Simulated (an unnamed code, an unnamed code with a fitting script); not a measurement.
An input for the unnamed code (MoS2 (P6_3/mmc)):

```yaml
crystal:
  lattice:
    - [3.1730619511, 0.0, 0.0]
    - [-1.5865309756, 2.7479522575, 0.0]
    - [0.0, 0.0, 12.4363583309]
  atoms:
    - { symbol: Mo, position: [0.3333333333, 0.6666666667, 0.25] }
    - { symbol: Mo, position: [0.6666666667, 0.3333333333, 0.75] }
    - { symbol: S, position: [0.3333333333, 0.6666666667, 0.6249036721] }
    - { symbol: S, position: [0.6666666667, 0.3333333333, 0.1249036721] }
    - { symbol: S, position: [0.3333333333, 0.6666666667, 0.8750963279] }
    - { symbol: S, position: [0.6666666667, 0.3333333333, 0.3750963279] }
kpoints:
  mp_grid: { grid: [5, 5, 2] }
hamiltonian:
  xc: pbesol
  pseudopotentials: { kind: nc, xc_functional: pbe }
scf:
  occupations: { method: fixed }
  lower_state_search: "off"
  convergence: { dr2_threshold: 1.0e-09 }
output:
  rpa_energy:
    ecut_chi_ladder: [180, 210, 240, 270, 300]
    long_wavelength: optical_limit
    n_empty_bands: 452
basis:
  ecutwfc: 1088.45545
  xc_grid: 3
```

The database entry behind the starting cell differs from later determinations by our own check (about 0.3 % long), so it need not match the best structure at ambient conditions.

```sh
dft run input.yaml --threads 24 --pin off --max-ram 44236MiB --backend cpu --events-out ev --progress --plain --runs-dir out
```

Q: How long will it take on 24 threads of Intel Xeon 6975P-C (Granite Rapids), shared host, and how much memory?

It took 4 min; on shared hardware allow 2 min to 7.9 min. Peak host memory was 6.8 GiB.

[Paths, hosts, dates, memory and timing lines, banners, echoed tables and standing remarks are left out of the program output.]

[Logs are printed without paths, hosts, clocks, repeated set-up lines and the standing remarks that a program may print on its own settings, such as how far it seeks lower states.]

[Runs of the session that timed out or met a known fault of the program may be left out.]

[Hosts, paths, dates, database ids (printed as entryN), source tags and the programs' standing remarks are cut or masked in the printed files.]
